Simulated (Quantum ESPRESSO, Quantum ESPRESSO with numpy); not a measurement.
# GaP: band edges against volume, part 2 of 2

How do the gap and the masses of GaP follow its volume? The cell was relaxed beforehand at this level; its volume lies 1.1 % under that of the starting entry.

Quantum ESPRESSO 7.5; DFT PBEsol, scalar-relativistic, plane waves, GBRV ultrasoft pseudopotentials.

So far, gap (eV): step 4 (band edges, V/V0 = 1) 1.45; step 8 (cell volume +2.0 %) 1.48; step 10 (cell volume -4.0 %) 1.37; step 12 (cell volume +4.0 %) 1.50; step 14 (cell volume -6.0 %) 1.33.

## (15) Cell, V/V0 = 1.06

The cell differs from the one that the last finished run ended in (a 3.761 → 3.915 Å, b 3.761 → 3.915 Å, c 3.761 → 3.915 Å).

Contents of scf.in:

```
 &control
    calculation='scf',
    prefix='x',
    outdir='./tmp',
    pseudo_dir='./pseudo',
    tprnfor=.true.,
    tstress=.true.,
 /
 &system
    ibrav=0,
    nat=2,
    ntyp=2,
    ecutwfc=45.0,
    ecutrho=270.0,
    occupations='smearing',
    smearing='gaussian',
    degauss=0.001,
 /
 &electrons
    conv_thr=1.0d-10,
    mixing_beta=0.7,
    electron_maxstep=100,
 /
ATOMIC_SPECIES
 Ga     69.7230  Ga.upf
 P      30.9738  P.upf
CELL_PARAMETERS angstrom
     0.000000000    2.768119908    2.768119908
     2.768119908    0.000000000    2.768119908
     2.768119908    2.768119908    0.000000000
ATOMIC_POSITIONS crystal
 Ga     0.000000000   0.000000000   0.000000000
 P      0.750000000   0.750000000   0.750000000
K_POINTS automatic
 8 8 8 0 0 0
```

Launch:

```bash
$ OMP_NUM_THREADS=1 mpirun -n 3 pw.x -nk 3 -in scf.in > scf.out
```

The job ended after 8.6 s (3 MPI ranks of Intel Xeon at 2.80GHz (Skylake/Cascade Lake), shared host; peak memory 0.21 GiB; 25 s of CPU time).

The pressure is -4.44 GPa.

The run ends at a pressure of -4.44 GPa.

## (16) Band edges, V/V0 = 1.06

Contents of bands.in:

```
 &control
  verbosity = 'high'
    calculation='bands',
    prefix='x',
    outdir='./tmp',
    pseudo_dir='./pseudo',
 /
 &system
  nbnd = 20
    ibrav=0,
    nat=2,
    ntyp=2,
    ecutwfc=45.0,
    ecutrho=270.0,
    occupations='smearing',
    smearing='gaussian',
    degauss=0.001,
 /
 &electrons
  diago_full_acc = .true.
  diago_thr_init = 1.0d-9
    conv_thr=1.0d-10,
    mixing_beta=0.7,
    electron_maxstep=100,
 /
ATOMIC_SPECIES
 Ga     69.7230  Ga.upf
 P      30.9738  P.upf
CELL_PARAMETERS angstrom
     0.000000000    2.768119908    2.768119908
     2.768119908    0.000000000    2.768119908
     2.768119908    2.768119908    0.000000000
ATOMIC_POSITIONS crystal
 Ga     0.000000000   0.000000000   0.000000000
 P      0.750000000   0.750000000   0.750000000
K_POINTS crystal
 212
   0.000000000  0.425019371  0.425019371 1
   0.000000000  0.442641769  0.442641769 1
   0.017622399  0.425019371  0.442641769 1
   0.017622399  0.442641769  0.425019371 1
   0.012460918  0.437480288  0.449941206 1
  -0.012460918  0.437480288  0.425019371 1
   0.012460918  0.449941206  0.437480288 1
  -0.012460918  0.425019371  0.437480288 1
      [... 204 more points cut here ...]
```

Launch:

```bash
$ OMP_NUM_THREADS=1 mpirun -n 3 pw.x -nk 3 -in bands.in > bands.out
```

Run time: 29 s. Hardware: 3 MPI ranks; peak memory 0.21 GiB.

Principal masses from central differences at 0.008 and 0.03 1/Å; none where several bands meet, where no mass tensor could be fitted or where the gap at the point is too small for a parabola; 0.04 and 0.08 1/Å away from Γ, extrapolated to zero step, since the plane-wave count jumps with k. Band extrema:

| band | point | k1 | k2 | k3 | valleys in the zone | degeneracy | E - E_VBM (eV) | direct gap there (eV) | m1 (m_e) | m2 (m_e) | m3 (m_e) | DOS mass of one valley (m_e) | conductivity mass (m_e) | non-parabolicity (1/eV) |
| --- | --- | --- | --- | --- | --- | --- | --- | --- | --- | --- | --- | --- | --- | --- |
| conduction | Γ-X 0.85 | 0 | 0.425 | 0.425 | 6 | 1 | 1.544 | 4.003 | 0.229 | 0.229 | 1.02 | 0.376 | 0.309 | - |
| conduction | L | 0 | 0.5 | 0 | 4 | 1 | 1.442 | 2.503 | 0.128 | 0.128 | 1.77 | 0.308 | 0.186 | - |
| conduction | Γ | 0 | 0 | 0 | 1 | 1 | 1.363 | 1.363 | 0.088 | 0.088 | 0.088 | 0.088 | 0.088 | 0.91 |
| valence | Γ | 0 | 0 | 0 | 1 | 3 | 0 | 1.363 | - | - | - | - | - | - |

The gap is 1.363 eV, -84 meV against the first member of the series.

## (17) Cell, V/V0 = 0.91

The cell differs from the one that the last finished run ended in (a 3.915 → 3.721 Å, b 3.915 → 3.721 Å, c 3.915 → 3.721 Å).

scf.in: that of step 15 with these lines changed.

```diff
@@ -27,5 +27,5 @@
 CELL_PARAMETERS angstrom
-     0.000000000    2.768119908    2.768119908
-     2.768119908    0.000000000    2.768119908
-     2.768119908    2.768119908    0.000000000
+     0.000000000    2.630853962    2.630853962
+     2.630853962    0.000000000    2.630853962
+     2.630853962    2.630853962    0.000000000
 ATOMIC_POSITIONS crystal
```

Launch:

```bash
$ OMP_NUM_THREADS=1 mpirun -n 3 pw.x -nk 3 -in scf.in > scf.out
```

It took 10 s on 3 MPI ranks; peak memory 0.21 GiB.

The pressure is 10.03 GPa.

The run ends at a pressure of 10.03 GPa.

## (18) Band edges, V/V0 = 0.91

Contents of bands.in:

```
 &control
  verbosity = 'high'
    calculation='bands',
    prefix='x',
    outdir='./tmp',
    pseudo_dir='./pseudo',
 /
 &system
  nbnd = 20
    ibrav=0,
    nat=2,
    ntyp=2,
    ecutwfc=45.0,
    ecutrho=270.0,
    occupations='smearing',
    smearing='gaussian',
    degauss=0.001,
 /
 &electrons
  diago_full_acc = .true.
  diago_thr_init = 1.0d-9
    conv_thr=1.0d-10,
    mixing_beta=0.7,
    electron_maxstep=100,
 /
ATOMIC_SPECIES
 Ga     69.7230  Ga.upf
 P      30.9738  P.upf
CELL_PARAMETERS angstrom
     0.000000000    2.630853962    2.630853962
     2.630853962    0.000000000    2.630853962
     2.630853962    2.630853962    0.000000000
ATOMIC_POSITIONS crystal
 Ga     0.000000000   0.000000000   0.000000000
 P      0.750000000   0.750000000   0.750000000
K_POINTS crystal
 212
   0.000000000  0.439006209  0.439006209 1
   0.000000000  0.455754746  0.455754746 1
   0.016748537  0.439006209  0.455754746 1
   0.016748537  0.455754746  0.439006209 1
   0.011843004  0.450849213  0.462692217 1
  -0.011843004  0.450849213  0.439006209 1
   0.011843004  0.462692217  0.450849213 1
  -0.011843004  0.439006209  0.450849213 1
      [... 204 more points cut here ...]
```

Launch:

```bash
$ OMP_NUM_THREADS=1 mpirun -n 3 pw.x -nk 3 -in bands.in > bands.out
```

The job ended after 32 s (3 MPI ranks; peak memory 0.21 GiB; 94 s of CPU time).

Principal masses from central differences at 0.008 and 0.03 1/Å; none where several bands meet, where no mass tensor could be fitted or where the gap at the point is too small for a parabola; 0.04 and 0.08 1/Å away from Γ, extrapolated to zero step, since the plane-wave count jumps with k. Band extrema:

| band | point | k1 | k2 | k3 | valleys in the zone | degeneracy | E - E_VBM (eV) | direct gap there (eV) | m1 (m_e) | m2 (m_e) | m3 (m_e) | DOS mass of one valley (m_e) | conductivity mass (m_e) | non-parabolicity (1/eV) |
| --- | --- | --- | --- | --- | --- | --- | --- | --- | --- | --- | --- | --- | --- | --- |
| conduction | Γ-X 0.88 | 0 | 0.439 | 0.439 | 6 | 1 | 1.254 | 4.288 | 0.218 | 0.218 | 1.37 | 0.402 | 0.303 | - |
| conduction | L | 0 | 0.5 | 0 | 4 | 1 | 1.901 | 3.196 | 0.139 | 0.139 | 1.89 | 0.332 | 0.201 | - |
| conduction | Γ | 0 | 0 | 0 | 1 | 1 | 2.622 | 2.622 | 0.149 | 0.149 | 0.149 | 0.149 | 0.149 | - |
| valence | Γ | 0 | 0 | 0 | 1 | 3 | 0 | 2.622 | - | - | - | - | - | - |

The gap is 1.254 eV, -193 meV against the first member of the series.

## (19) Cell, V/V0 = 0.88

The cell differs from the one that the last finished run ended in (a 3.721 → 3.679 Å, b 3.721 → 3.679 Å, c 3.721 → 3.679 Å).

scf.in: that of step 17 with these lines changed.

```diff
@@ -27,5 +27,5 @@
 CELL_PARAMETERS angstrom
-     0.000000000    2.630853962    2.630853962
-     2.630853962    0.000000000    2.630853962
-     2.630853962    2.630853962    0.000000000
+     0.000000000    2.601619831    2.601619831
+     2.601619831    0.000000000    2.601619831
+     2.601619831    2.601619831    0.000000000
 ATOMIC_POSITIONS crystal
```

Launch:

```bash
$ OMP_NUM_THREADS=1 mpirun -n 3 pw.x -nk 3 -in scf.in > scf.out
```

Wall time 9.7 s (3 MPI ranks); peak memory 0.21 GiB; 28 s of CPU time.

The pressure is 14.60 GPa.

The run ends at a pressure of 14.60 GPa.

## (20) Band edges, V/V0 = 0.88

Contents of bands.in:

```
 &control
  verbosity = 'high'
    calculation='bands',
    prefix='x',
    outdir='./tmp',
    pseudo_dir='./pseudo',
 /
 &system
  nbnd = 20
    ibrav=0,
    nat=2,
    ntyp=2,
    ecutwfc=45.0,
    ecutrho=270.0,
    occupations='smearing',
    smearing='gaussian',
    degauss=0.001,
 /
 &electrons
  diago_full_acc = .true.
  diago_thr_init = 1.0d-9
    conv_thr=1.0d-10,
    mixing_beta=0.7,
    electron_maxstep=100,
 /
ATOMIC_SPECIES
 Ga     69.7230  Ga.upf
 P      30.9738  P.upf
CELL_PARAMETERS angstrom
     0.000000000    2.601619831    2.601619831
     2.601619831    0.000000000    2.601619831
     2.601619831    2.601619831    0.000000000
ATOMIC_POSITIONS crystal
 Ga     0.000000000   0.000000000   0.000000000
 P      0.750000000   0.750000000   0.750000000
K_POINTS crystal
 212
   0.000000000  0.442472735  0.442472735 1
   0.000000000  0.459035162  0.459035162 1
   0.016562426  0.442472735  0.459035162 1
   0.016562426  0.459035162  0.442472735 1
   0.011711404  0.454184139  0.465895543 1
  -0.011711404  0.454184139  0.442472735 1
   0.011711404  0.465895543  0.454184139 1
  -0.011711404  0.442472735  0.454184139 1
      [... 204 more points cut here ...]
```

Launch:

```bash
$ OMP_NUM_THREADS=1 mpirun -n 3 pw.x -nk 3 -in bands.in > bands.out
```

Wall time 23 s (3 MPI ranks); peak memory 0.21 GiB.

Principal masses from central differences at 0.008 and 0.03 1/Å; none where several bands meet, where no mass tensor could be fitted or where the gap at the point is too small for a parabola; 0.04 and 0.08 1/Å away from Γ, extrapolated to zero step, since the plane-wave count jumps with k. Band extrema:

| band | point | k1 | k2 | k3 | valleys in the zone | degeneracy | E - E_VBM (eV) | direct gap there (eV) | m1 (m_e) | m2 (m_e) | m3 (m_e) | DOS mass of one valley (m_e) | conductivity mass (m_e) | non-parabolicity (1/eV) |
| --- | --- | --- | --- | --- | --- | --- | --- | --- | --- | --- | --- | --- | --- | --- |
| conduction | Γ-X 0.88 | 0 | 0.4425 | 0.4425 | 6 | 1 | 1.175 | 4.35 | 0.216 | 0.216 | 1.51 | 0.413 | 0.302 | - |
| conduction | L | 0 | 0.5 | 0 | 4 | 1 | 2.002 | 3.354 | 0.141 | 0.141 | 1.93 | 0.338 | 0.205 | - |
| conduction | Γ | 0 | 0 | 0 | 1 | 1 | 2.906 | 2.906 | 0.162 | 0.162 | 0.162 | 0.162 | 0.162 | - |
| valence | Γ | 0 | 0 | 0 | 1 | 3 | 0 | 2.906 | - | - | - | - | - | - |

The gap is 1.175 eV, -272 meV against the first member of the series.

## (21) The series

This step: DFT PBEsol, scalar-relativistic, plane waves, GBRV ultrasoft pseudopotentials (Quantum ESPRESSO with numpy post-processing).

Volume imposed; symmetry fixes shape and sites; hole masses are thermal values and scatter by a few per cent. Series, by row:

| V/V0 | strain of the first free axis | strain of the second free axis | pressure (GPa) | volume (Å³/atom) | gap (eV) | VBM | CBM | electron conductivity mass (m_e) | hole conductivity mass (m_e) |
| --- | --- | --- | --- | --- | --- | --- | --- | --- | --- |
| 0.88 | - | - | 14.6 | 17.61 | 1.175 | Γ | Γ-X 0.88 | 0.302 | 0.387 |
| 0.91 | - | - | 10.03 | 18.21 | 1.254 | Γ | Γ-X 0.88 | 0.303 | 0.4 |
| 0.94 | - | - | 6.12 | 18.81 | 1.325 | Γ | Γ-X 0.87 | 0.304 | 0.414 |
| 0.96 | - | - | 3.84 | 19.21 | 1.369 | Γ | Γ-X 0.87 | 0.304 | 0.422 |
| 0.98 | - | - | 1.79 | 19.61 | 1.409 | Γ | Γ-X 0.86 | 0.305 | 0.432 |
| 1 | - | - | -0.02 | 20.01 | 1.447 | Γ | Γ-X 0.86 | 0.305 | 0.442 |
| 1.02 | - | - | -1.66 | 20.41 | 1.482 | Γ | Γ-X 0.86 | 0.307 | 0.449 |
| 1.04 | - | - | -3.11 | 20.81 | 1.499 | Γ | L | 0.188 | 0.457 |
| 1.06 | - | - | -4.44 | 21.21 | 1.363 | Γ | Γ | 0.088 | 0.464 |

## (22) What came out

```yaml
v_v0_0p88: gap 1.175 eV, electron conductivity mass 0.302 mₑ, pressure 14.6 GPa
v_v0_0p91: gap 1.254 eV, electron conductivity mass 0.303 mₑ, pressure 10.0 GPa
v_v0_0p94: gap 1.325 eV, electron conductivity mass 0.304 mₑ, pressure 6.1 GPa
v_v0_0p96: gap 1.369 eV, electron conductivity mass 0.304 mₑ, pressure 3.8 GPa
v_v0_0p98: gap 1.409 eV, electron conductivity mass 0.305 mₑ, pressure 1.8 GPa
v_v0_1: gap 1.447 eV, electron conductivity mass 0.305 mₑ, pressure 0.0 GPa
v_v0_1p02: gap 1.482 eV, electron conductivity mass 0.307 mₑ, pressure -1.7 GPa
v_v0_1p04: gap 1.499 eV, electron conductivity mass 0.188 mₑ, pressure -3.1 GPa
v_v0_1p06: gap 1.363 eV, electron conductivity mass 0.088 mₑ, pressure -4.4 GPa
```

A parabola through the 5 volumes nearest rest with the conduction minimum at Γ–X gives dE_g/dlnV = 1.81 eV at V/V0 = 1, and the pressures give a bulk modulus of 86 GPa there, so the gap moves by -21 meV/GPa. The structure type is kept, and no dislocations or phase changes relieve the strain. Masses in the series are curvatures where the edge is a single band and thermal averages where it is degenerate or crowded, so they are not all alike in kind. Semilocal functionals usually give gaps that are too small, and light masses that are too light along with them. Spin–orbit coupling is left out, which can shift and split bands of the heavier elements.

[Launcher and loader lines and one remark on files are left out of these logs.]

[Logs are printed without paths, hosts, clocks, repeated set-up lines and the standing remarks that a program may print on its own settings, such as how far it seeks lower states.]

[Hosts, paths, dates, database ids (printed as entryN), source tags and the programs' standing remarks are cut or masked in the printed files.]
